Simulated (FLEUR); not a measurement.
## Magnetic state of ErBi from several starts

Aim: find out whether ErBi carries moments, and which collinear order costs least.

Main program and level: FLEUR MaX-R8.1; PBE with U = 6 eV on Er f; all-electron FLAPW, Dirac cores, scalar-relativistic bands.

Most raw output is cut from this account.

**1. Set-up**

Symmetry: Fm-3m, No. 225, cubic system. Conventional cell: a = 6.186 Å, b = 6.186 Å, c = 6.186 Å, α = 90.00°, β = 90.00°, γ = 90.00°. Nearest to Er lie 6 Bi at 3.09 Å. Bi has 6 Er at 3.09 Å nearest. Farther neighbours are not listed.

Coordinates:

```xyz
2
Lattice="0.0000 3.0930 3.0930 3.0930 0.0000 3.0930 3.0930 3.0930 0.0000" Properties=species:S:1:pos:R:3 pbc="T T T"
Er    3.0930    3.0930    3.0930
Bi    0.0000    0.0000    0.0000
```

**2. Order 1, typed as ferro +**

The parallel start comes first: it shows whether parallel moments hold. The U counters the self-interaction that shrinks the moments of a localised shell.

The file n_mmp_mat seeds the f occupations with whole cubic orbitals by Hund's first rule, so that the U acts from the first pass. inpgen writes inp.xml from crystal.txt; cutoffs, mixing, functional, smearing and local orbitals are then set in the file. The k list default-1 (kpts.xml, not shown) is a Γ-centred 6×6×6 mesh; where the ranks do not divide the number of points, some are split in two of half the weight.

File inp.xml:

```
<?xml version="1.0" encoding="UTF-8" standalone="no"?>
<fleurInput fleurInputVersion="0.39">
   <comment>
      ErBi
   </comment>
   <calculationSetup>
      <cutoffs Kmax="3.6" Gmax="10.8" GmaxXC="10.8" numbands="0"/>
      <scfLoop itmax="130" minDistance="0.0001" maxIterBroyd="15" imix="Anderson" alpha="0.05" precondParam="0.0" spinf="2.0" sdNocoIR="T"/>
      <coreElectrons ctail="T" frcor="F" kcrel="0" coretail_lmax="0"/>
      <xcFunctional name="pbe" relativisticCorrections="F"/>
      <magnetism jspins="2"/>
      <soc l_soc="F" theta="0.0" phi="0.0" spav="F"/>
      <expertModes spex="0" secvar="F"/>
      <geometryOptimization l_f="F" forcealpha="1.0" forcemix="BFGS" epsdisp="0.00001" epsforce="0.00001"/>
      <ldaU l_linMix="F" mixParam="0.05" spinf="1.0"/>
   </calculationSetup>
   <cell>
      <bzIntegration valenceElectrons="37.0" mode="hist" fermiSmearingEnergy="0.00110248">
         <kPointListSelection listName="default-1"/>
         <xi:include xmlns:xi="http://www.w3.org/2001/XInclude" href="kpts.xml"> </xi:include>
      </bzIntegration>
      <xi:include xmlns:xi="http://www.w3.org/2001/XInclude" href="sym.xml"> </xi:include>
      <bulkLattice scale="1.0">
         <bravaisMatrix>
            <row-1>    0.0000000000000000     5.8449229033877996     5.8449229033877996</row-1>
            <row-2>    5.8449229033877996     0.0000000000000000     5.8449229033877996</row-2>
            <row-3>    5.8449229033877996     5.8449229033877996     0.0000000000000000</row-3>
         </bravaisMatrix>
      </bulkLattice>
   </cell>
   <atomSpecies>
      <species name="Erbium (Er3.001" element="Er" atomicNumber="68">
         <mtSphere radius="2.8" gridPoints="925" logIncrement="0.014"/>
         <atomicCutoffs lmax="10" lnonsphr="8"/>
         <electronConfig flipSpins="F">
            <coreConfig>(1s1/2) (2s1/2) (2p1/2) (2p3/2) (3s1/2) (3p1/2) (3p3/2) (4s1/2) (3d3/2) (3d5/2) (4p1/2) (4p3/2) (4d3/2) (4d5/2)</coreConfig>
            <valenceConfig>(5s1/2) (5p1/2) (5p3/2) (6s1/2) (4f5/2) (4f7/2)</valenceConfig>
            <stateOccupation state="(4f5/2)" spinUp="3.0" spinDown="2.1428571428571"/>
            <stateOccupation state="(4f7/2)" spinUp="4.0" spinDown="2.8571428571429"/>
         </electronConfig>
         <energyParameters s="6" p="6" d="5" f="4"/>
         <ldaU l="3" U="6.0" J="0.0" l_amf="F"/>
         <lo type="SCLO" l="0" n="5" eDeriv="0"/>
         <lo type="SCLO" l="1" n="5" eDeriv="0"/>
      </species>
      <species name="Bismuth (Bi)" element="Bi" atomicNumber="83">
         <mtSphere radius="2.8" gridPoints="925" logIncrement="0.015"/>
         <atomicCutoffs lmax="10" lnonsphr="8"/>
         <electronConfig flipSpins="F">
            <coreConfig>(1s1/2) (2s1/2) (2p1/2) (2p3/2) (3s1/2) (3p1/2) (3p3/2) (4s1/2) (3d3/2) (3d5/2) (4p1/2) (4p3/2) (5s1/2) (4d3/2) (4d5/2) (5p1/2) (5p3/2) (4f5/2) (4f7/2)</coreConfig>
            <valenceConfig>(6s1/2) (5d3/2) (5d5/2) (6p1/2) (6p3/2)</valenceConfig>
            <stateOccupation state="(6p1/2)" spinUp="0.500000" spinDown="0.500000"/>
            <stateOccupation state="(6p3/2)" spinUp="1.000000" spinDown="1.000000"/>
         </electronConfig>
         <energyParameters s="6" p="6" d="6" f="5"/>
         <lo type="SCLO" l="2" n="5" eDeriv="0"/>
      </species>
   </atomSpecies>
   <atomGroups>
      <atomGroup species="Erbium (Er3.001">
         <relPos label="                   1">1.000/2.000 1.000/2.000 1.000/2.000</relPos>
         <force calculate="T" relaxXYZ="TTT"/>
      </atomGroup>
      <atomGroup species="Bismuth (Bi)">
         <relPos label="                   2">.0000000000 .0000000000 .0000000000</relPos>
         <force calculate="T" relaxXYZ="TTT"/>
      </atomGroup>
   </atomGroups>
   <output dos="F" band="F" slice="F">
      <bandDOS minEnergy="-.5*Htr" maxEnergy="0.5*Htr" sigma="0.015" storeEVData="T"/>
      <plotting iplot="0" polar="F">
         <plot TwoD="T" vec1="  1.0  0.0  0.0" vec2="  0.0  1.0  0.0" vec3="  0.0  0.0  1.0" zero="  0.0  0.0  0.0" file="plot"/>
      </plotting>
      <moessbauerParams electricFieldGradient="F" isomerShift="F" coreHyperfine="F" valenceHyperfine="F"/>
   </output>
</fleurInput>
```

File crystal.txt:

```
ErBi
&input film=F cartesian=F /
0.00000000000  3.09300000000  3.09300000000
3.09300000000  0.00000000000  3.09300000000
3.09300000000  3.09300000000  0.00000000000
1.8897261246
1.0 1.0 1.0

2
68 0.50000000000  0.50000000000  0.50000000000 : 3.001
83 0.00000000000  0.00000000000  0.00000000000

&kpt div1=6 div2=6 div3=6 gamma=T /
```

The run is started by

```sh
OMP_NUM_THREADS=1 inpgen -f crystal.txt > inpgen.log  # inp.xml is then edited as shown
OMP_NUM_THREADS=1 mpirun -n 4 fleur_MPI > fleur.log
```

Wall time 19 s (4 MPI ranks of Intel Xeon 6975P-C (Granite Rapids), shared host); peak memory 0.26 GiB.

Read from the output:

* free energy: -943727.1286 eV
* program's band gap on this mesh (in a metal only a level spacing): 0.08939 eV
* magnetization: 2.973 μB
* final state: ferromagnetic
* largest moment: 2.947 μB

After 27 cycles the largest moment stands at 2.95 μB.

**3. Start 2: antiferro q=(0,1/2,1/2) +-**

An opposed order shows whether neighbours prefer unlike signs.

The cell is doubled to 4 atoms to hold this order. The mesh is halved along the doubled vector, so that both cells sample the same points. The k list default-1 (kpts.xml, not shown) is a Γ-centred 6×3×6 mesh.

inp.xml: that of step 2 with these lines changed.

```diff
@@ -17,3 +17,3 @@
    <cell>
-      <bzIntegration valenceElectrons="37.0" mode="hist" fermiSmearingEnergy="0.00110248">
+      <bzIntegration valenceElectrons="74.0" mode="hist" fermiSmearingEnergy="0.00110248">
          <kPointListSelection listName="default-1"/>
@@ -25,4 +25,4 @@
             <row-1>    0.0000000000000000     5.8449229033877996     5.8449229033877996</row-1>
-            <row-2>    5.8449229033877996     0.0000000000000000     5.8449229033877996</row-2>
-            <row-3>    5.8449229033877996     5.8449229033877996     0.0000000000000000</row-3>
+            <row-2>   11.6898458067755993     0.0000000000000000    11.6898458067755993</row-2>
+            <row-3>   11.6898458067755993     5.8449229033877996     5.8449229033877996</row-3>
          </bravaisMatrix>
@@ -39,2 +39,16 @@
             <stateOccupation state="(4f7/2)" spinUp="4.0" spinDown="2.8571428571429"/>
+         </electronConfig>
+         <energyParameters s="6" p="6" d="5" f="4"/>
+         <ldaU l="3" U="6.0" J="0.0" l_amf="F"/>
+         <lo type="SCLO" l="0" n="5" eDeriv="0"/>
+         <lo type="SCLO" l="1" n="5" eDeriv="0"/>
+      </species>
+      <species name="Erbium (Er-3.001" element="Er" atomicNumber="68">
+         <mtSphere radius="2.8" gridPoints="925" logIncrement="0.014"/>
+         <atomicCutoffs lmax="10" lnonsphr="8"/>
+         <electronConfig flipSpins="F">
+            <coreConfig>(1s1/2) (2s1/2) (2p1/2) (2p3/2) (3s1/2) (3p1/2) (3p3/2) (4s1/2) (3d3/2) (3d5/2) (4p1/2) (4p3/2) (4d3/2) (4d5/2)</coreConfig>
+            <valenceConfig>(5s1/2) (5p1/2) (5p3/2) (6s1/2) (4f5/2) (4f7/2)</valenceConfig>
+            <stateOccupation state="(4f5/2)" spinUp="2.1428571428571" spinDown="3.0"/>
+            <stateOccupation state="(4f7/2)" spinUp="2.8571428571429" spinDown="4.0"/>
          </electronConfig>
@@ -60,3 +74,7 @@
       <atomGroup species="Erbium (Er3.001">
-         <relPos label="                   1">1.000/2.000 1.000/2.000 1.000/2.000</relPos>
+         <relPos label="                   1">1.000/2.000 .0000000000 1.000/2.000</relPos>
+         <force calculate="T" relaxXYZ="TTT"/>
+      </atomGroup>
+      <atomGroup species="Erbium (Er-3.001">
+         <relPos label="                   2">1.000/2.000 1.000/2.000 1.000/2.000</relPos>
          <force calculate="T" relaxXYZ="TTT"/>
@@ -64,3 +82,7 @@
       <atomGroup species="Bismuth (Bi)">
-         <relPos label="                   2">.0000000000 .0000000000 .0000000000</relPos>
+         <relPos label="                   3">.0000000000 .0000000000 .0000000000</relPos>
+         <force calculate="T" relaxXYZ="TTT"/>
+      </atomGroup>
+      <atomGroup species="Bismuth (Bi)">
+         <relPos label="                   4">.0000000000 1.000/2.000 .0000000000</relPos>
          <force calculate="T" relaxXYZ="TTT"/>
```

File crystal.txt:

```
ErBi
&input film=F cartesian=F /
0.00000000000  3.09300000000  3.09300000000
6.18600000000  0.00000000000  6.18600000000
6.18600000000  3.09300000000  3.09300000000
1.8897261246
1.0 1.0 1.0

4
68 0.50000000000  0.00000000000  0.50000000000 : 3.001
68 0.50000000000  0.50000000000  0.50000000000 : -3.001
83 0.00000000000  0.00000000000  0.00000000000
83 0.00000000000  0.50000000000  0.00000000000

&kpt div1=6 div2=3 div3=6 gamma=T /
```

Elapsed: 2.5 min, on 4 MPI ranks; peak memory 0.56 GiB.

Spin moment in the muffin-tin sphere by atom:

```
atom  spin moment in the muffin-tin sphere (μB)
 Er1                                       2.93
 Er2                                      -2.93
 Bi3                                       0.00
 Bi4                                       0.00
```

Read from the output:

- free energy: -1887454.2624 eV
- program's band gap on this mesh (in a metal only a level spacing): 0.2050 eV
- magnetization: 0 μB
- final state: antiferromagnetic

It lies 2.65 meV a seeded atom under the first start, and its largest moment is 2.93 μB against 2.95 μB.

**4. Run 3 (antiferro q=(0,0,1/2) +-)**

This order needs a doubled cell of 4 atoms. The mesh is halved along the doubled vector, so that both cells sample the same points. The k list default-1 (kpts.xml, not shown) is a Γ-centred 6×6×3 mesh.

inp.xml: that of step 3 with these lines changed.

```diff
@@ -25,4 +25,4 @@
             <row-1>    0.0000000000000000     5.8449229033877996     5.8449229033877996</row-1>
-            <row-2>   11.6898458067755993     0.0000000000000000    11.6898458067755993</row-2>
-            <row-3>   11.6898458067755993     5.8449229033877996     5.8449229033877996</row-3>
+            <row-2>    5.8449229033877996     0.0000000000000000     5.8449229033877996</row-2>
+            <row-3>   11.6898458067755993    11.6898458067755993     0.0000000000000000</row-3>
          </bravaisMatrix>
@@ -74,3 +74,3 @@
       <atomGroup species="Erbium (Er3.001">
-         <relPos label="                   1">1.000/2.000 .0000000000 1.000/2.000</relPos>
+         <relPos label="                   1">1.000/2.000 1.000/2.000 .0000000000</relPos>
          <force calculate="T" relaxXYZ="TTT"/>
@@ -82,7 +82,4 @@
       <atomGroup species="Bismuth (Bi)">
-         <relPos label="                   3">.0000000000 .0000000000 .0000000000</relPos>
-         <force calculate="T" relaxXYZ="TTT"/>
-      </atomGroup>
-      <atomGroup species="Bismuth (Bi)">
-         <relPos label="                   4">.0000000000 1.000/2.000 .0000000000</relPos>
+         <relPos label="                   3">.0000000000 .0000000000 -1.000/4.000</relPos>
+         <relPos label="                   4">.0000000000 .0000000000 1.000/4.000</relPos>
          <force calculate="T" relaxXYZ="TTT"/>
```

File crystal.txt:

```
ErBi
&input film=F cartesian=F /
0.00000000000  3.09300000000  3.09300000000
3.09300000000  0.00000000000  3.09300000000
6.18600000000  6.18600000000  0.00000000000
1.8897261246
1.0 1.0 1.0

4
68 0.50000000000  0.50000000000  0.25000000000 : 3.001
68 0.50000000000  0.50000000000  0.75000000000 : -3.001
83 0.00000000000  0.00000000000  0.00000000000
83 0.00000000000  0.00000000000  0.50000000000

&kpt div1=6 div2=6 div3=3 gamma=T /
```

The job ended after 2.6 min (4 MPI ranks; peak memory 0.57 GiB).

Spin moment in the muffin-tin sphere by atom:

```
atom  spin moment in the muffin-tin sphere (μB)
 Er1                                       2.94
 Er2                                      -2.94
 Bi3                                       0.00
 Bi4                                       0.00
```

This step gave:

```yaml
free_energy: -1887454.2643 eV
program_s_band_gap_on_this_mesh_in_a_metal_only_a_level_spacing: 0.2305 eV
magnetization: 0 μB
final_state: antiferromagnetic
```

It lies 3.59 meV a seeded atom under the first start, and its largest moment is 2.94 μB against 2.95 μB.

**5. Ranking**

Free energies are divided by the number of seeded atoms, so that cells of unlike size compare. Wavevectors q in the names are fractions of the primitive cell's reciprocal vectors.

Orders:

```
                     start        final state  typed order kept  energy over the lowest (meV a seeded atom)  largest sphere moment (μB)  net moment (μB a primitive cell)  mesh matched  CPU time (s)
                   ferro +      ferromagnetic               yes                                       3.587                       2.947                             2.973           yes         75.54
antiferro q=(0,1/2,1/2) +-  antiferromagnetic               yes                                      0.9393                        2.93                                 0           yes         594.1
  antiferro q=(0,0,1/2) +-  antiferromagnetic               yes                                           0                       2.939                                 0           yes         634.3
```

**6. Spin–orbit coupling, moments along [001]**

Spin–orbit coupling ties the spins to the lattice and lets orbital moments form.

A new self-consistent run of the start antiferro q=(0,0,1/2) +-, with the moments along z. Here n_mmp_mat seeds f states of whole m by Hund's three rules.

inp.xml: that of step 2 with these lines changed.

```diff
@@ -6,3 +6,3 @@
    <calculationSetup>
-      <cutoffs Kmax="3.6" Gmax="10.8" GmaxXC="10.8" numbands="0"/>
+      <cutoffs Kmax="3.6" Gmax="10.8" GmaxXC="10.8" numbands="154"/>
       <scfLoop itmax="130" minDistance="0.0001" maxIterBroyd="15" imix="Anderson" alpha="0.05" precondParam="0.0" spinf="2.0" sdNocoIR="T"/>
@@ -11,3 +11,3 @@
       <magnetism jspins="2"/>
-      <soc l_soc="F" theta="0.0" phi="0.0" spav="F"/>
+      <soc l_soc="T" theta="0.0" phi="0.0" spav="F"/>
       <expertModes spex="0" secvar="F"/>
@@ -17,3 +17,3 @@
    <cell>
-      <bzIntegration valenceElectrons="37.0" mode="hist" fermiSmearingEnergy="0.00110248">
+      <bzIntegration valenceElectrons="74.0" mode="hist" fermiSmearingEnergy="0.00110248">
          <kPointListSelection listName="default-1"/>
@@ -26,3 +26,3 @@
             <row-2>    5.8449229033877996     0.0000000000000000     5.8449229033877996</row-2>
-            <row-3>    5.8449229033877996     5.8449229033877996     0.0000000000000000</row-3>
+            <row-3>   11.6898458067755993    11.6898458067755993     0.0000000000000000</row-3>
          </bravaisMatrix>
@@ -39,2 +39,16 @@
             <stateOccupation state="(4f7/2)" spinUp="4.0" spinDown="2.8571428571429"/>
+         </electronConfig>
+         <energyParameters s="6" p="6" d="5" f="4"/>
+         <ldaU l="3" U="6.0" J="0.0" l_amf="F"/>
+         <lo type="SCLO" l="0" n="5" eDeriv="0"/>
+         <lo type="SCLO" l="1" n="5" eDeriv="0"/>
+      </species>
+      <species name="Erbium (Er-3.001" element="Er" atomicNumber="68">
+         <mtSphere radius="2.8" gridPoints="925" logIncrement="0.014"/>
+         <atomicCutoffs lmax="10" lnonsphr="8"/>
+         <electronConfig flipSpins="F">
+            <coreConfig>(1s1/2) (2s1/2) (2p1/2) (2p3/2) (3s1/2) (3p1/2) (3p3/2) (4s1/2) (3d3/2) (3d5/2) (4p1/2) (4p3/2) (4d3/2) (4d5/2)</coreConfig>
+            <valenceConfig>(5s1/2) (5p1/2) (5p3/2) (6s1/2) (4f5/2) (4f7/2)</valenceConfig>
+            <stateOccupation state="(4f5/2)" spinUp="2.1428571428571" spinDown="3.0"/>
+            <stateOccupation state="(4f7/2)" spinUp="2.8571428571429" spinDown="4.0"/>
          </electronConfig>
@@ -60,3 +74,7 @@
       <atomGroup species="Erbium (Er3.001">
-         <relPos label="                   1">1.000/2.000 1.000/2.000 1.000/2.000</relPos>
+         <relPos label="                   1">1.000/2.000 1.000/2.000 .0000000000</relPos>
+         <force calculate="T" relaxXYZ="TTT"/>
+      </atomGroup>
+      <atomGroup species="Erbium (Er-3.001">
+         <relPos label="                   2">1.000/2.000 1.000/2.000 1.000/2.000</relPos>
          <force calculate="T" relaxXYZ="TTT"/>
@@ -64,3 +82,4 @@
       <atomGroup species="Bismuth (Bi)">
-         <relPos label="                   2">.0000000000 .0000000000 .0000000000</relPos>
+         <relPos label="                   3">.0000000000 .0000000000 -1.000/4.000</relPos>
+         <relPos label="                   4">.0000000000 .0000000000 1.000/4.000</relPos>
          <force calculate="T" relaxXYZ="TTT"/>
```

File crystal.txt:

```
ErBi
&input film=F cartesian=F /
0.00000000000  3.09300000000  3.09300000000
3.09300000000  0.00000000000  3.09300000000
6.18600000000  6.18600000000  0.00000000000
1.8897261246
1.0 1.0 1.0

4
68 0.50000000000  0.50000000000  0.25000000000 : 3.001
68 0.50000000000  0.50000000000  0.75000000000 : -3.001
83 0.00000000000  0.00000000000  0.00000000000
83 0.00000000000  0.00000000000  0.50000000000

&soc 0.0000000 0.0000000 /
&kpt div1=6 div2=6 div3=3 gamma=T /
```

Elapsed: 22 min, on 4 MPI ranks; peak memory 1.1 GiB.

The run was cut off at its time limit.

After 81 cycles the density distance stands at 0.11 me/bohr³, above the threshold of 0.0001.

**7. Summary of results**

```json
{"lowest state found": "antiferromagnetic (typed antiferro q=(0,0,1/2) +-)", "largest site spin moment": "2.94 μB", "next finished state": "antiferromagnetic, 0.939 meV a seeded atom higher"}
```

In words: The lowest state found is antiferromagnetic, reached from the start antiferro q=(0,0,1/2) +-, with moments up to 2.94 μB. The two lowest states lie so close that the mesh, the functional or spin–orbit coupling could swap them. The self-consistent run with spin–orbit coupling gave no result. Only 3 starts were tried; other patterns of signs, canted and longer-period orders were not. Open f shells have many stationary orbital fillings, so the state need not be the lowest, and spin-only moments miss the orbital part.

[Logs and program files are shortened in this print: banners, set-up blocks, solver, clock and traceback lines can be left out without a mark of their own.]

[Logs are printed without paths, hosts, clocks, repeated set-up lines and the standing remarks that a program may print on its own settings, such as how far it seeks lower states.]

[Hosts, paths, dates, database ids (printed as entryN), source tags and the programs' standing remarks are cut or masked in the printed files.]

[Where a cell is said to come from a database of computed structures, the database is the Materials Project.]
